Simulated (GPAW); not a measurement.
An input for GPAW 26.7.0 (SiO2 (Quartz)):

```python
import json
import numpy as np
from gpaw.mpi import world
from gpaw.response.g0w0 import G0W0

gw = G0W0('full.gpw',
    filename='gw',
    kpts=[0, 11],
    bands=(22, 26),
    ecut=30,
    nbands=42,
    integrate_gamma='WS',
    ppa=True,
    xc='rALDA',
    fxc_mode='GWG')
gw.calculate()
res = {mode: {k: v for k, v in r.items() if k != 'sigma_eskwn'}
       for mode, r in gw.all_results.items()}

if world.rank == 0:
    with open('result.json', 'w') as f:
        json.dump(res, f, default=lambda x: x.tolist())
```

```sh
mpirun -n 4 gpaw python run.py
```

The stored states that it reads are on a 3×3×4 mesh. The structure is trigonal, space group P3_121 (No. 152). The conventional cell has a = 4.916 Å, b = 4.916 Å, c = 5.409 Å, α = 90.00°, β = 90.00°, γ = 120.00°. Nearest to Si lie 4 O at 1.61 Å. Nearest to O lie 2 Si at 1.61 Å. Farther neighbours and most contacts between anions are not listed.

Estimate wall time and host memory on 4 MPI ranks of Arm Neoverse V2, shared host.

It took 46 s; on shared hardware allow 23 s to 91 s. Peak host memory was 2.1 GiB.

The screening grows as filled bands × empty bands × pairs of k points, times the square of the screening basis for the matrix.

[Paths, hosts, dates, memory and timing lines, banners, echoed tables and standing remarks are left out of the program output.]

[Logs are printed without paths, hosts, clocks, repeated set-up lines and the standing remarks that a program may print on its own settings, such as how far it seeks lower states.]

[Runs of the session that timed out or met a known fault of the program may be left out.]

[Hosts, paths, dates, database ids (printed as entryN), source tags and the programs' standing remarks are cut or masked in the printed files.]
